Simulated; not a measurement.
## H_N in GaN (F-43m): charge-transition levels and formation energies

Charge states of H_N in GaN (F-43m), set against the band edges. Model: a cell of 54 host atoms with 1 N taken out and 1 H put in.

Calculated with an electronic-structure code; place-levels on PBE runs: charge-transition levels and formation energies with image-charge correction and potential alignment at the atomic sites; PAW set soft_1.

## Step 1: The structure

The cell holds 54 atoms: 27 Ga, 26 N and 1 H. Cell: a = 9.650 Å, b = 9.650 Å, c = 9.650 Å, α = 60.0°, β = 60.0°, γ = 60.0°. It derives from GaN (space group F-43m). Nearest the centre at fractional (0.417, 0.417, 0.417): H28 at 0.00 Å, Ga33 at 1.97 Å, Ga45 at 1.97 Å, Ga29 at 1.97 Å, Ga27 at 1.97 Å, N46 at 3.22 Å, N34 at 3.22 Å, N40 at 3.22 Å.

Coordinates:

```xyz
54
Lattice="0.0000 6.8233 6.8233 6.8233 0.0000 6.8233 6.8233 6.8233 0.0000" Properties=species:S:1:pos:R:3 pbc="T T T"
Ga    0.0000    0.0000    0.0000
N     1.1372    1.1372    1.1372
Ga    2.2744    2.2744    0.0000
N     3.4116    3.4116    1.1372
Ga    4.5488    4.5488    0.0000
N     5.6861    5.6861    1.1372
Ga    2.2744    0.0000    2.2744
N     3.4116    1.1372    3.4116
Ga    4.5488    2.2744    2.2744
N     5.6861    3.4116    3.4116
Ga    6.8233    4.5488    2.2744
N     7.9605    5.6861    3.4116
Ga    4.5488    0.0000    4.5488
N     5.6861    1.1372    5.6861
Ga    6.8233    2.2744    4.5488
N     7.9605    3.4116    5.6861
Ga    9.0977    4.5488    4.5488
N    10.2349    5.6861    5.6861
Ga    0.0000    2.2744    2.2744
N     1.1372    3.4116    3.4116
Ga    2.2744    4.5488    2.2744
N     3.4116    5.6861    3.4116
Ga    4.5488    6.8233    2.2744
N     5.6861    7.9605    3.4116
Ga    2.2744    2.2744    4.5488
N     3.4116    3.4116    5.6861
Ga    4.5488    4.5488    4.5488
H     5.6861    5.6861    5.6861
Ga    6.8233    6.8233    4.5488
N     7.9605    7.9605    5.6861
Ga    4.5488    2.2744    6.8233
N     5.6861    3.4116    7.9605
Ga    6.8233    4.5488    6.8233
N     7.9605    5.6861    7.9605
Ga    9.0977    6.8233    6.8233
N    10.2349    7.9605    7.9605
Ga    0.0000    4.5488    4.5488
N     1.1372    5.6861    5.6861
Ga    2.2744    6.8233    4.5488
N     3.4116    7.9605    5.6861
Ga    4.5488    9.0977    4.5488
N     5.6861   10.2349    5.6861
Ga    2.2744    4.5488    6.8233
N     3.4116    5.6861    7.9605
Ga    4.5488    6.8233    6.8233
N     5.6861    7.9605    7.9605
Ga    6.8233    9.0977    6.8233
N     7.9605   10.2349    7.9605
Ga    4.5488    4.5488    9.0977
N     5.6861    5.6861   10.2349
Ga    6.8233    6.8233    9.0977
N     7.9605    7.9605   10.2349
Ga    9.0977    9.0977    9.0977
N    10.2349   10.2349   10.2349
```

The host's dielectric constants go in as inputs: 6.00 for the electrons alone, 10.56 with the ions, computed on the host (DFPT, PBEsol, on the r2SCAN cell), and a cell off the functional's own equilibrium shifts the ionic part.

The cell's shortest repeat is 9.6 Å.

## Step 2: The runs of each charge state

A transition level is the Fermi level at which two charge states cost the same, so each charge needs its own total energy, at its own relaxed structure.

Each atom starts 0.05 Å or so off its site in a random direction: a symmetric start keeps its symmetry, and would miss off-centre moves and Jahn–Teller distortions. Forces are taken at the zone centre alone. The cell holds 1 electron more than the neutral one, with a uniform background that keeps it neutral on the whole. The electron count is odd, so at least one spin is unpaired; this run locks the moment at 1 μB.

The sampling was tested on the host first: at the k-points planned (1x1x1 Gamma-centred) its energy lies 0.147 eV an atom from the dense-mesh value, so the final energies take a denser sampling.

One of the inputs; charge, spin and start change from state to state.

qm1_M1.relax_smeared/input.yaml reads:

```yaml
crystal:
  lattice:
    - [0.0, 2.27442012, 2.27442012]
    - [2.27442012, 0.0, 2.27442012]
    - [2.27442012, 2.27442012, 0.0]
  atoms:
    - { symbol: Ga, position: [0.0, 0.0, 0.0] }
    - { symbol: "N", position: [0.25, 0.25, 0.25] }
  supercell: [3, 3, 3]
  defects: [{ substitution: { at: 27, symbol: H } }]
total_charge: -1
basis:
  ecutwfc: 420
  xc_grid: 2
hamiltonian:
  xc: pbe
  pseudopotentials: { kind: paw, paw: { folder: soft_1 } }
kpoints:
  mp_grid: { grid: [1, 1, 1] }
magnetization:
  spin_polarized: true
  initial_magnetization: 1
  spin_locking: { lock_magnetization: hard }
scf:
  occupations: { method: fermi_dirac, width: 0.01 }
  max_iter: 100
output:
  forces: true
  charged_corrections: { epsilon: 6.0, static_epsilon: 10.56 }
relax:
  f_tol: 0.01
  max_steps: 80
  random_displacement: { amplitude: 0.05, seed: 7823 }
checkpoint:
  write: "../qm1_M1.relax_smeared.run"
  compress: false
  write_wavefunctions: true
  write_every: 100000
```

The run is started by

```bash
dft run input.yaml --threads 4 --pin off --max-ram 7536MiB --backend cpu --events-out ev --progress --plain --runs-dir out
```

Defect states can disperse in a cell of this size, so the energy is taken again at a 2×2×2 shifted mesh, on the relaxed structure.

The run of this state that the levels use, under PBE:

qm1_M1.point/input.yaml reads:

```yaml
crystal:
  checkpoint: "../qm1_M1.relax_smeared.run"
  host: checkpoint
total_charge: -1
basis:
  ecutwfc: 420
  xc_grid: 2
hamiltonian:
  xc: pbe
  pseudopotentials: { kind: paw, paw: { folder: soft_1 } }
kpoints:
  mp_grid: { grid: [2, 2, 2], shift: [0.5, 0.5, 0.5] }
magnetization:
  spin_polarized: true
  initial_magnetization: 1
  spin_locking: { lock_magnetization: hard }
scf:
  occupations: { method: fermi_dirac, width: 0.01 }
  max_iter: 100
output:
  forces: true
  eigenvalues: true
  charged_corrections:
    epsilon: 6.0
    static_epsilon: 10.56
    defect_position: [0.416667, 0.416667, 0.416667]
  eigenstates: { localisation: true }
  populations: true
  efg: {}
  band_densities: [{ bands: [v1, v1] }, { bands: [c1, c1] }]
  write_density: true
  write_potential: true
  volumetric_format: npy
checkpoint:
  read: "../qm1_M1.relax_smeared.run"
  write: "../qm1_M1.point.run"
  compress: false
  write_wavefunctions: false
  write_every: 100000
```

Relaxations under PBE at the zone centre alone; times on 4 threads of Arm Neoverse V1, shared host:

```tsv
charge	moment (μB)	occupations	outcome	steps	largest displacement against the far atoms (Å)	time
−1	1	fermi-dirac	converged	15	1.46	3 min
+1	1	fermi-dirac	converged	6	0.20	68 s
```

Single points under PBE at a 2×2×2 shifted mesh; times on 4 threads of Arm Neoverse V1, shared host:

```tsv
charge	moment (μB)	occupations	outcome	time
−1	1	fermi-dirac	converged	2.5 min
+1	1	fermi-dirac	converged	3 min
```

Distances (Å) from H28 to the nearest atoms after relaxation with PBE:

```tsv
charge	moment (μB)	1.	2.	3.	4.	5.	6.
−1	1	Ga 1.68	Ga 1.68	N 2.50	N 2.50	N 2.50	N 2.50
+1	1	Ga 2.17	Ga 2.17	Ga 2.17	Ga 2.17	N 3.21	N 3.21
```

## Step 3: Placing the levels, PBE

A charged cell interacts with its images and the background, and its potential has another zero than the host's. place-levels removes the first by a point-charge model, screened by the static dielectric constant since the ions have relaxed around the charge, and the second by comparing potentials at atoms far from the defect.

The host is a run of the defect-free crystal in the same cutoffs, grids and k-points, so that basis and sampling errors cancel in part in the differences. The host is run in a cell of 2 atoms on a matching mesh. Its band edges are searched through the zone by a band path, so the gap is smaller than, or equal to, that on the mesh. Chemical potentials are energies per atom of N (N2 molecule) and H (H2 molecule), run with the same functional and cutoff.

levels.point.yaml reads:

```yaml
host:
  run: host.point.run
states: [qm1_M1.point.run, qp1_M1.point.run]
geometry_from:
  qm1_M1.point.run: qm1_M1.relax_smeared.run
  qp1_M1.point.run: qp1_M1.relax_smeared.run
chemical_potentials:
  "N":
    energy: -384.01636
    dataset: "<sha256 of the dataset>"
  H:
    energy: -15.871965
    dataset: "<sha256 of the dataset>"
epsilon: 6.0
static_epsilon: 10.56
vertical:
  - { from: qm1_M1.point.run, to: qm1_M1.point_neutral.run }
  - { from: qp1_M1.point.run, to: qp1_M1.point_neutral.run }
```

The run is started by

```bash
dft place-levels levels.point.yaml -- --threads 4 --pin off --max-ram 7536MiB
```

Numbers of over 12 decimals in the logs are rounded to 6 here.

Output:

```text
[... repeated set-up lines and file paths are left out, and long positions are rounded to six places ...]
(+1/-1) 1.625 eV above the valence edge (+2.015 eV without the band-filling correction), in the conduction band
formation energy of charge +1: +2.545 eV with the Fermi level at the valence edge
formation energy of charge -1: +5.795 eV with the Fermi level at the valence edge
vertical -1 to 0: no energy, since no alignment is typed
  the change from vertical[0].from (qm1_M1.point.run) to vertical[0].to (qm1_M1.point_neutral.run): by its potential at epsilon 6 it stands at 0.392 0.426 0.425, with an rms radius of about 3.2 Å (1.8 1.9 1.9 Å across the planes of the cell's vectors); [...]
vertical +1 to 0: no energy, since no alignment is typed
  the change from vertical[1].from (qp1_M1.point.run) to vertical[1].to (qp1_M1.point_neutral.run): by its potential at epsilon 6 it stands at 0.405 0.405 0.405, with an rms radius of about 3.6 Å (2.1 2.1 2.1 Å across the planes of the cell's vectors); [...]
  edges by pbe, gap 1.541 eV; the host is sampled to repeats of 19.30 Å
  the defect's cells are sampled to repeats of 19.30 Å, like sampling
  charge +1: -112172.1890 eV with its correction of +0.062 eV, at epsilon 10.56, aligned at sites: -0.1668 eV, mean over 19 atomic sites at or beyond 4.82 Å from the defect at [0.4167, 0.4167, 0.4167], with +0.000000 for the charge's moments and without [...]
  charge -1: -112149.7109 eV with its correction of +0.326 eV, at epsilon 10.56, aligned at sites: -0.0970 eV, mean over 19 atomic sites at or beyond 4.82 Å from the defect at [0.4167, 0.4167, 0.4167], with +0.000000 for the charge's moments and without [...]
  of states[1] (qp1_M1.point.run): it parts from the run at its places by a charge that spreads by about 2.1 Å along one vector (1.4 Å or more is wide), by its potential at epsilon 6, taken for that of held ions (one typed too small widens it), where the cell [...]
  of states[0] (qm1_M1.point.run): it parts from the run at its places by a charge that spreads by about 1.9 Å along one vector (1.4 Å or more is wide), by its potential at epsilon 6, taken for that of held ions (one typed too small widens it), where the cell [...]
  of vertical[0].from (qm1_M1.point.run): its moments are held at its close (magnetization.spin_locking), by a field of 0.264 eV a Bohr magneton, and its energy and levels are of the state that this holds: a run that lets them go can end lower; [...]
  of vertical[1].from (qp1_M1.point.run): its moments are held at its close (magnetization.spin_locking), by a field of 0.111 eV a Bohr magneton, and its energy and levels are of the state that this holds: a run that lets them go can end lower; [...]
```

It took 0.3 s on 4 threads of Arm Neoverse V1, shared host.

Levels between the charges placed, in eV above the valence top:

```tsv
	gap (eV)	(+1/−1)
PBE	1.54	1.63
```

Corrections by state:

```tsv
charge	moment (μB)	image terms and alignment (eV)	band filling (eV)	ε used	over the lowest of its charge, as the program ranks them, band filling apart (eV)
+1	1.0	0.062	-	10.56	0.000
−1	1.0	0.326	-0.780	10.56	0.000
```

The charged structures listed were also run neutral, and place-levels reads from each pair, by the potential or the spins, how wide the charge is by which they differ; that can be the carrier of either run.

```tsv
charge	rms radius (Å)	spread where it is widest against the cell (Å)	wide from (Å)	reading
+1	3.6	2.07	1.36	wide
−1	3.2	1.86	1.36	wide
```

The neutral runs of these pairs need not share the spin of the lowest neutral state, and very wide values only mean spread over the cell.

From the program's caveats on the states, each cut to its opening words:

- charge +1 (1 μB): it parts from the run at its places by a charge that spreads by about 2.1 Å along one vector (1.4 Å or more is wide), by its potential at epsilon 6, taken for [...]
- charge +1 (1 μB): its alignment with the host at atomic sites is doubtful: the mean over the far sites moves by -0.1350 eV from their farther parts to their nearer, more than [...]
- charge +1 (1 μB): the host's ions (past the first shell or, of a walk that freed a part, those that it held) aren't shown at rest: they stand up to 0.024 Å off their sites, 0.97 [...]
- charge +1 (1 μB): its moments are held at its close (magnetization.spin_locking), by a field of 0.111 eV a Bohr magneton, and its energy and levels are of the state that this [...]
- charge −1 (1 μB): it parts from the run at its places by a charge that spreads by about 1.9 Å along one vector (1.4 Å or more is wide), by its potential at epsilon 6, taken for [...]
- charge −1 (1 μB): a band-filling correction moves a carrier to the host's band edge, which changes its energy by -0.780 eV
- charge −1 (1 μB): the host's ions (past the first shell or, of a walk that freed a part, those that it held) aren't shown at rest: they stand up to 0.084 Å off their sites, 0.39 [...]
- charge −1 (1 μB): its moments are held at its close (magnetization.spin_locking), by a field of 0.264 eV a Bohr magneton, and its energy and levels are of the state that this [...]

Formation energies (eV), elemental references (Δμ(N) = 0.00 eV, Δμ(H) = 0.00 eV):

```tsv
charge	Fermi level at the valence top	at the conduction bottom
+1	2.54	4.09
−1	5.80	4.25
```

## Step 4: Summary of results

* gap of the host: 1.54 eV (PBE)
* level (plus 1/minus 1): 1.63 eV above the valence top, past the conduction bottom (2.02 eV above the valence top without the band-filling term)
* lowest of the charges placed, just above the valence top (0.02 eV): +1
* lowest of the charges placed, just below the conduction bottom (0.02 eV): +1
* lowest formation energy at mid-gap of the charges run, elemental references: 3.31 eV

**Reading.** Of the charges placed (−1 and +1), +1 is the lowest from 0.02 eV above the valence top to 0.02 eV below the conduction bottom, a gap of 1.54 eV. Charge 0 is missing from the list. Charges above +1 were not placed, so these runs say nothing of levels that involve them. States placed: +1 at 1 μB; −1 at 1 μB. Other spin states or structures, where not listed, weren't placed. The program finds carriers beyond a band edge of the host and adds a band-filling term at charge −1 (-0.78 eV); steps to such a charge show no bound level, and a defect level inside a band would be read the same way. At charge −1 the atom put in ends up to 1.4 Å from its starting place, so the name tells the start alone and the levels can join different sites. H is taken at its element; compounds, which aren't counted here, bound the chemical potentials and would shift these formation energies. The program doubts the alignment of potentials for at least one state, a sign that the cell is small. Limits: PBE makes the gap too small and tends to spread out bound carriers; where a gas molecule sets a chemical potential or the host's formation energy, its binding is uncorrected; force components of up to 0.62 eV/Å remain in a run at the final settings.

[Logs are printed without paths, hosts, clocks, repeated set-up lines and the standing remarks that a program may print on its own settings, such as how far it seeks lower states.]

[Hosts, paths, dates, database ids (printed as entryN), source tags and the programs' standing remarks are cut or masked in the printed files.]

[Where a table of states has a column of steps, it counts the stored structures, which are thinned; the runs took as many ionic steps or more.]

[A defect's name tells the site on which it was built; relaxed atoms can leave that site.]

[For some hosts the program warned that the k-mesh of the response run may be too coarse for force constants and the static dielectric constant; such warnings are not shown here.]
